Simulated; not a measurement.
## Hf (Im-3m, 1 atom in the cell): phonons up a ladder of methods

Aim: how much do the phonons of Hf (Im-3m, 1 atom in the cell) hang on the functional and the potentials, and what does each cost?

Main program and level: unnamed code; DFT PBEsol, scalar-relativistic, plane waves, PAW, in the first sound run; inputs show where later runs differ.

Most raw output is cut from this account.

This is not the structure that Hf takes at ambient pressure and room temperature (hexagonal, No. 194); it is a model or a phase of other conditions.

## (1) Starting point

Symmetry: Im-3m, No. 229, cubic system. Conventional cell: a = 3.610 Å, b = 3.610 Å, c = 3.610 Å, α = 90.00°, β = 90.00°, γ = 90.00°. Hf has 8 Hf at 3.13 Å nearest.

Coordinates:

```cif
data_structure
_symmetry_space_group_name_H-M 'P 1'
_symmetry_Int_Tables_number 1
_cell_length_a 3.1264
_cell_length_b 3.1264
_cell_length_c 3.1264
_cell_angle_alpha 109.471
_cell_angle_beta 109.471
_cell_angle_gamma 109.471
_cell_volume 23.52
loop_
_atom_site_label
_atom_site_type_symbol
_atom_site_fract_x
_atom_site_fract_y
_atom_site_fract_z
_atom_site_occupancy
Hf1 Hf 0.00000 0.00000 0.00000 1
```

## (2) Coarse relaxation

The start is far from rest, so a relaxation with loose tolerances brings it close first.

The input, input.yaml:

```yaml
crystal:
  lattice:
    - [-1.805, 1.805, 1.805]
    - [1.805, -1.805, 1.805]
    - [1.805, 1.805, -1.805]
  atoms:
    - { symbol: Hf, position: [0.0, 0.0, 0.0] }
kpoints:
  mp_grid: { grid: [8, 8, 8] }
hamiltonian:
  xc: pbesol
scf:
  occupations: { method: gaussian, width: 0.1 }
output:
  forces: true
  stress: true
  eigenvalues: true
relax:
  adjacent_minimum: "off"
  f_tol: 0.05
  max_steps: 80
  cell: { stress_tol: 0.5 }
```

Command:

```sh
$ dft run input.yaml --threads 4 --pin off --max-ram 7168MiB --backend cpu --events-out ev --progress --plain --runs-dir out
```

It took 1.4 s on 4 threads of Arm Neoverse V2, shared host; peak memory 0.29 GiB; 4.2 s of CPU time.

Step by step:

```csv
step,energy less that of the first step (eV),largest force component (eV/Å),pressure (GPa),volume (Å³)
1,0.0000,0.0000,-9.36,23.52
2,-0.0511,0.0000,6.09,20.25
3,-0.0698,0.0000,-0.63,21.42
4,-0.0701,0.0000,-0.04,21.31
5*,-0.0696,0.0000,-0.05,21.31
```

Relaxation steps marked * repeat the geometry before them on a plane-wave basis chosen anew for their cell, so energy and pressure can jump there.

```csv
"conventional cell, symmetrised",before,after,change
a (Å),3.610,3.493,-3.2 %
b (Å),3.610,3.493,-3.2 %
c (Å),3.610,3.493,-3.2 %
volume (Å³/atom),23.52,21.31,-9.4 %
```

Final coordinates:

```xyz
1
Lattice="-1.7464 1.7464 1.7464 1.7464 -1.7464 1.7464 1.7464 1.7464 -1.7464" Properties=species:S:1:pos:R:3 pbc="T T T"
Hf    0.0000    0.0000    0.0000
```

This step gave:

| Quantity | Value |
| --- | --- |
| pressure | -0.04767 GPa |
| volume per atom | 21.31 Å³ |
| gap on the k-mesh | 0 eV |

In this step the volume went from 23.52 to 21.31 Å³/atom.

## (3) Bringing the structure to rest

The cell and atoms are relaxed, since residual forces and stress would shift the frequencies.

input.yaml, the sections that differ from step 2:

```yaml
crystal:
  lattice:
    - [-1.7464154657, 1.7464154657, 1.7464154657]
    - [1.7464154657, -1.7464154657, 1.7464154657]
    - [1.7464154657, 1.7464154657, -1.7464154657]
  atoms:
    - { symbol: Hf, position: [0.0, 0.0, 0.0] }
kpoints:
  mp_grid: { grid: [16, 16, 16] }
relax:
  adjacent_minimum: "off"
  f_tol: 0.005
  max_steps: 80
  cell: { stress_tol: 0.05 }
# hamiltonian, scf, output: as in step 2
```

Wall time 3.3 s (4 threads); peak memory 0.36 GiB; 12 s of CPU time.

Little changed from the start: no atom moved by 0.005 Å and no cell edge by 0.1 %.

This step gave:

| Quantity | Value |
| --- | --- |
| pressure | -1.92e-4 GPa |
| volume per atom | 21.27 Å³ |

In this step the volume went from 21.31 to 21.27 Å³/atom.

## (4) Tight relaxation

Phonons need a cell at rest on their own settings, so the relaxation is repeated with tight tolerances on forces and stress, using the mesh and the filling of the phonon run that follows.

input.yaml, the sections that differ from step 3:

```yaml
crystal:
  lattice:
    - [-1.7453276415, 1.7453276415, 1.7453276415]
    - [1.7453276415, -1.7453276415, 1.7453276415]
    - [1.7453276415, 1.7453276415, -1.7453276415]
  atoms:
    - { symbol: Hf, position: [0.0, 0.0, 0.0] }
scf:
  occupations: { method: methfessel_paxton, width: 0.2 }
relax:
  adjacent_minimum: "off"
  f_tol: 0.001
  max_steps: 60
  cell: { stress_tol: 0.01 }
# kpoints, hamiltonian, output: as in step 3
```

Wall time 3.5 s (4 threads); peak memory 0.36 GiB; 12 s of CPU time.

Little changed from the start: no atom moved by 0.005 Å and no cell edge by 0.1 %.

This step gave:

* pressure: -2.34e-5 GPa
* volume per atom: 21.24 Å³

The forces vanish by symmetry and the pressure is 0.000 GPa, within the tolerances set. The cell now holds 21.24 Å³/atom.

## (5) Phonons at this level, cutoff 420 eV, task phonons by linear response

Phonons at the base level, against which the other rungs are read.

The input, input.yaml:

```yaml
crystal:
  lattice:
    - [-1.7446276143, 1.7446276143, 1.7446276143]
    - [1.7446276143, -1.7446276143, 1.7446276143]
    - [1.7446276143, 1.7446276143, -1.7446276143]
  atoms:
    - { symbol: Hf, position: [0.0, 0.0, 0.0] }
kpoints:
  mp_grid: { grid: [16, 16, 16] }
hamiltonian:
  xc: pbesol
scf:
  occupations: { method: methfessel_paxton, width: 0.2 }
output:
  eigenvalues: true
phonons:
  method: dfpt
  qmesh: [4, 4, 4]
  temperatures: { t_max: 1000, t_step: 50 }
  qpath:
    path:
      - [[0.0, 0.0, 0.0], [0.5, -0.5, 0.5], [0.0, 0.0, 0.5], [0.0, 0.0, 0.0], [0.25, 0.25, 0.25], [0.5, -0.5, 0.5]]
      - [[0.25, 0.25, 0.25], [0.0, 0.0, 0.5]]
    npoints: 10
```

The job ended after 2.7 min (4 threads; peak memory 4 GiB).

This step gave:

```
sum-rule residual before enforcement                    : 1.95e-6 eV/Å²
lowest frequency on the path                            : -87.83 cm⁻¹
highest frequency on the path or at a solved wavevector : 138.3 cm⁻¹
lowest mode on the q mesh (acoustic modes at Γ apart)   : -87.54 cm⁻¹
```

Interpolated from a 4×4×4 q mesh. The phonon branches at the labelled points (cm⁻¹):

```csv
point,branch 1,branch 2,branch 3
Γ,0,0,0
halfway,74,92,92
H,138,138,138
halfway,96,117,119
N,-88,88,96
halfway,-46,56,94
Γ,0,0,0
halfway,-44,-44,118
P,-36,-36,-36
halfway,79,107,107
H,138,138,138
jump to P,-36,-36,-36
halfway,-86,65,86
N,-88,88,96
```

Acoustic zeros apart, the lowest mode solved is imaginary, 87.5i cm⁻¹, so the energy falls along it.

## (6) Relaxation at the next level, cutoff 420 eV, level LDA, PAW

LDA is the simplest rung. It overbinds, so a smaller cell is to be expected. The cell is relaxed at this level first, starting from the base cell; the level goes from PBEsol, PAW to LDA, PAW.

This step: DFT LDA, scalar-relativistic, plane waves, PAW.

input.yaml, the sections that differ from step 5:

```yaml
hamiltonian:
  xc: lda
output:
  forces: true
  stress: true
  eigenvalues: true
relax:
  adjacent_minimum: "off"
  f_tol: 0.001
  max_steps: 60
  cell: { stress_tol: 0.01 }
# crystal, kpoints, scf: as in step 5
# phonons: removed
```

Run time: 4 s. Hardware: 4 threads; peak memory 0.36 GiB; 14 s of CPU time.

The steps of the relaxation:

```csv
step,energy less that of the first step (eV),largest force component (eV/Å),pressure (GPa),volume (Å³)
1,0.0000,0.0000,-4.37,21.24
2,0.0055,0.0000,6.06,19.41
3,-0.0121,0.0000,-0.27,20.44
4,-0.0121,0.0000,-0.01,20.39
5*,-0.0120,0.0000,-0.01,20.39
```

Relaxation steps marked * repeat the geometry before them on a plane-wave basis chosen anew for their cell, so energy and pressure can jump there. Relaxation step 2 was tried and not accepted.

```csv
"conventional cell, symmetrised",before,after,change
a (Å),3.489,3.442,-1.4 %
b (Å),3.489,3.442,-1.4 %
c (Å),3.489,3.442,-1.4 %
volume (Å³/atom),21.24,20.39,-4.0 %
```

The relaxed structure:

```cif
data_structure
_symmetry_space_group_name_H-M 'P 1'
_symmetry_Int_Tables_number 1
_cell_length_a 2.9808
_cell_length_b 2.9808
_cell_length_c 2.9808
_cell_angle_alpha 109.471
_cell_angle_beta 109.471
_cell_angle_gamma 109.471
_cell_volume 20.39
loop_
_atom_site_label
_atom_site_type_symbol
_atom_site_fract_x
_atom_site_fract_y
_atom_site_fract_z
_atom_site_occupancy
Hf1 Hf 0.00000 0.00000 0.00000 1
```

This step gave:

| Item | Value |
| --- | --- |
| pressure | -0.007207 GPa |
| volume per atom | 20.39 Å³ |

The volume is 20.39 Å³/atom, -4.0 % against the base level.

The cell shrank by 4.0 % in volume.

## (7) Phonons at this level, cutoff 420 eV, task phonons by linear response (run 2)

Phonons at this level's own cell.

The input, input.yaml:

```yaml
crystal:
  lattice:
    - [-1.7209839445, 1.7209839445, 1.7209839445]
    - [1.7209839445, -1.7209839445, 1.7209839445]
    - [1.7209839445, 1.7209839445, -1.7209839445]
  atoms:
    - { symbol: Hf, position: [0.0, 0.0, 0.0] }
kpoints:
  mp_grid: { grid: [16, 16, 16] }
hamiltonian:
  xc: lda
scf:
  occupations: { method: methfessel_paxton, width: 0.2 }
output:
  eigenvalues: true
phonons:
  method: dfpt
  qmesh: [4, 4, 4]
  temperatures: { t_max: 1000, t_step: 50 }
  qpath:
    path:
      - [[0.0, 0.0, 0.0], [0.5, -0.5, 0.5], [0.0, 0.0, 0.5], [0.0, 0.0, 0.0], [0.25, 0.25, 0.25], [0.5, -0.5, 0.5]]
      - [[0.25, 0.25, 0.25], [0.0, 0.0, 0.5]]
    npoints: 10
```

Run time: 2.3 min. Hardware: 4 threads; peak memory 3.8 GiB; 8.8 min of CPU time.

Interpolated from a 4×4×4 q mesh. Phonon branches along the path, in cm⁻¹:

```csv
point,branch 1,branch 2,branch 3
Γ,0,0,0
halfway,74,90,90
H,140,140,140
halfway,97,117,120
N,-83,86,93
halfway,-42,55,96
Γ,0,0,0
halfway,-40,-40,120
P,-10,-10,-10
halfway,76,109,109
H,140,140,140
jump to P,-10,-10,-10
halfway,-80,68,89
N,-83,86,93
```

The highest frequency on the path or at a solved wavevector is 140.3 cm⁻¹, +2.0 cm⁻¹ against the base run, at a volume -4.0 % from the base. Acoustic zeros apart, the lowest mode solved is imaginary, 83.0i cm⁻¹, so the energy falls along it.

## (8) Relaxation at the next level, cutoff 420 eV, level PBE, PAW

PBE is the common GGA; it tends to give cells a little large. The cell is relaxed at this level first, starting from the base cell; the level goes from PBEsol, PAW to PBE, PAW.

This step: DFT PBE, scalar-relativistic, plane waves, PAW.

input.yaml, the sections that differ from step 7:

```yaml
crystal:
  lattice:
    - [-1.7446276143, 1.7446276143, 1.7446276143]
    - [1.7446276143, -1.7446276143, 1.7446276143]
    - [1.7446276143, 1.7446276143, -1.7446276143]
  atoms:
    - { symbol: Hf, position: [0.0, 0.0, 0.0] }
hamiltonian:
  xc: pbe
output:
  forces: true
  stress: true
  eigenvalues: true
relax:
  adjacent_minimum: "off"
  f_tol: 0.001
  max_steps: 60
  cell: { stress_tol: 0.01 }
# kpoints, scf: as in step 7
# phonons: removed
```

Run time: 3.9 s. Hardware: 4 threads; peak memory 0.36 GiB; 14 s of CPU time.

Step by step:

```csv
step,energy less that of the first step (eV),largest force component (eV/Å),pressure (GPa),volume (Å³)
1,0.0000,0.0000,5.06,21.24
2,0.0047,0.0000,-4.92,23.49
3,-0.0152,0.0000,-0.31,22.33
4,-0.0153,0.0000,0.00,22.26
5*,-0.0155,0.0000,0.00,22.26
```

Relaxation steps marked * repeat the geometry before them on a plane-wave basis chosen anew for their cell, so energy and pressure can jump there. Relaxation step 2 was tried and not accepted.

```csv
"conventional cell, symmetrised",before,after,change
a (Å),3.489,3.544,+1.6 %
b (Å),3.489,3.544,+1.6 %
c (Å),3.489,3.544,+1.6 %
volume (Å³/atom),21.24,22.26,+4.8 %
```

Final coordinates:

```xyz
1
Lattice="-1.7720 1.7720 1.7720 1.7720 -1.7720 1.7720 1.7720 1.7720 -1.7720" Properties=species:S:1:pos:R:3 pbc="T T T"
Hf    0.0000    0.0000    0.0000
```

The volume is 22.26 Å³/atom, +4.8 % against the base level.

The cell grew by 4.8 % in volume.

## (9) Phonons at this level, cutoff 420 eV, task phonons by linear response (run 3)

The input, input.yaml:

```yaml
crystal:
  lattice:
    - [-1.7720497863, 1.7720497863, 1.7720497863]
    - [1.7720497863, -1.7720497863, 1.7720497863]
    - [1.7720497863, 1.7720497863, -1.7720497863]
  atoms:
    - { symbol: Hf, position: [0.0, 0.0, 0.0] }
kpoints:
  mp_grid: { grid: [16, 16, 16] }
hamiltonian:
  xc: pbe
scf:
  occupations: { method: methfessel_paxton, width: 0.2 }
output:
  eigenvalues: true
phonons:
  method: dfpt
  qmesh: [4, 4, 4]
  temperatures: { t_max: 1000, t_step: 50 }
  qpath:
    path:
      - [[0.0, 0.0, 0.0], [0.5, -0.5, 0.5], [0.0, 0.0, 0.5], [0.0, 0.0, 0.0], [0.25, 0.25, 0.25], [0.5, -0.5, 0.5]]
      - [[0.25, 0.25, 0.25], [0.0, 0.0, 0.5]]
    npoints: 10
```

The job ended after 2.7 min (4 threads; peak memory 4.1 GiB).

The highest frequency on the path or at a solved wavevector is 130.1 cm⁻¹, -8.2 cm⁻¹ against the base run, at a volume +4.8 % from the base. Acoustic zeros apart, the lowest mode solved is imaginary, 91.3i cm⁻¹, so the energy falls along it.

## (10) Relaxation at the next level, cutoff 500 eV, level r2SCAN, PAW

The meta-GGA r2SCAN uses the kinetic energy density and often gives cells nearer experiment than a GGA. The cell is relaxed at this level first, starting from the base cell; the level goes from PBEsol, PAW to r2SCAN, PAW, with a cutoff of 500 eV.

This step: DFT r2SCAN, scalar-relativistic, plane waves, PAW.

input.yaml, the sections that differ from step 9:

```yaml
crystal:
  lattice:
    - [-1.7446276143, 1.7446276143, 1.7446276143]
    - [1.7446276143, -1.7446276143, 1.7446276143]
    - [1.7446276143, 1.7446276143, -1.7446276143]
  atoms:
    - { symbol: Hf, position: [0.0, 0.0, 0.0] }
hamiltonian:
  xc: r2scan
output:
  forces: true
  stress: true
  eigenvalues: true
relax:
  adjacent_minimum: "off"
  f_tol: 0.001
  max_steps: 60
  cell: { stress_tol: 0.01 }
# kpoints, scf: as in step 9
# phonons: removed
```

Wall time 7.9 s (4 threads); peak memory 0.44 GiB.

The steps of the relaxation:

```csv
step,energy less that of the first step (eV),largest force component (eV/Å),pressure (GPa),volume (Å³)
1,0.0000,0.0000,4.42,21.24
2,0.0031,0.0000,-4.38,23.20
3,-0.0119,0.0000,-0.19,22.18
4,-0.0120,0.0000,-0.01,22.14
5*,-0.0121,0.0000,0.00,22.14
```

Relaxation steps marked * repeat the geometry before them on a plane-wave basis chosen anew for their cell, so energy and pressure can jump there. Relaxation step 2 was tried and not accepted.

```csv
"conventional cell, symmetrised",before,after,change
a (Å),3.489,3.538,+1.4 %
b (Å),3.489,3.538,+1.4 %
c (Å),3.489,3.538,+1.4 %
volume (Å³/atom),21.24,22.14,+4.2 %
```

Final coordinates:

```cif
data_structure
_symmetry_space_group_name_H-M 'P 1'
_symmetry_Int_Tables_number 1
_cell_length_a 3.0639
_cell_length_b 3.0639
_cell_length_c 3.0639
_cell_angle_alpha 109.471
_cell_angle_beta 109.471
_cell_angle_gamma 109.471
_cell_volume 22.14
loop_
_atom_site_label
_atom_site_type_symbol
_atom_site_fract_x
_atom_site_fract_y
_atom_site_fract_z
_atom_site_occupancy
Hf1 Hf 0.00000 0.00000 0.00000 1
```

The volume is 22.14 Å³/atom, +4.2 % against the base level.

The cell grew by 4.2 % in volume.

## (11) Phonons at this level, cutoff 500 eV, task phonons by linear response

The input, input.yaml:

```yaml
crystal:
  lattice:
    - [-1.7689465816, 1.7689465816, 1.7689465816]
    - [1.7689465816, -1.7689465816, 1.7689465816]
    - [1.7689465816, 1.7689465816, -1.7689465816]
  atoms:
    - { symbol: Hf, position: [0.0, 0.0, 0.0] }
kpoints:
  mp_grid: { grid: [16, 16, 16] }
hamiltonian:
  xc: r2scan
scf:
  occupations: { method: methfessel_paxton, width: 0.2 }
output:
  eigenvalues: true
phonons:
  method: dfpt
  qmesh: [4, 4, 4]
  temperatures: { t_max: 1000, t_step: 50 }
  qpath:
    path:
      - [[0.0, 0.0, 0.0], [0.5, -0.5, 0.5], [0.0, 0.0, 0.5], [0.0, 0.0, 0.0], [0.25, 0.25, 0.25], [0.5, -0.5, 0.5]]
      - [[0.25, 0.25, 0.25], [0.0, 0.0, 0.5]]
    npoints: 10
```

The job ended after 12 min (4 threads; peak memory 4.1 GiB).

The highest frequency on the path or at a solved wavevector is 133.6 cm⁻¹, -4.7 cm⁻¹ against the base run, at a volume +4.2 % from the base. Acoustic zeros apart, the lowest mode solved is imaginary, 104.7i cm⁻¹, so the energy falls along it.

## (12) Relaxation at the next level, cutoff 250 eV, level PBEsol, PAW, 250 eV

This rung keeps the level and lowers the cutoff, to see what a cheap basis costs in accuracy. The cell is relaxed at this level first, starting from the base cell; the level goes from PBEsol, PAW to PBEsol, PAW, 250 eV, with a cutoff of 250 eV.

This step: DFT PBEsol, scalar-relativistic, plane waves, PAW.

The input, input.yaml:

```yaml
crystal:
  lattice:
    - [-1.7446276143, 1.7446276143, 1.7446276143]
    - [1.7446276143, -1.7446276143, 1.7446276143]
    - [1.7446276143, 1.7446276143, -1.7446276143]
  atoms:
    - { symbol: Hf, position: [0.0, 0.0, 0.0] }
kpoints:
  mp_grid: { grid: [16, 16, 16] }
hamiltonian:
  xc: pbesol
scf:
  occupations: { method: methfessel_paxton, width: 0.2 }
output:
  forces: true
  stress: true
  eigenvalues: true
basis:
  ecutwfc: 250.0
relax:
  adjacent_minimum: "off"
  f_tol: 0.001
  max_steps: 60
  cell: { stress_tol: 0.01 }
```

Wall time 24 s (4 threads); peak memory 0.31 GiB.

The run stopped before the relaxation met all its tests.

The program's message: “variable-cell relaxation did not converge after 61 `relax_step` rows, as none of its last 26 fresh-basis SCF(s) at a relaxed cell met both thresholds with a finite energy. The last misses `relax.cell. …”

(Part 1 of 2 ends here.)

[Logs are printed without paths, hosts, clocks, repeated set-up lines and the standing remarks that a program may print on its own settings, such as how far it seeks lower states.]

[Hosts, paths, dates, database ids (printed as entryN), source tags and the programs' standing remarks are cut or masked in the printed files.]
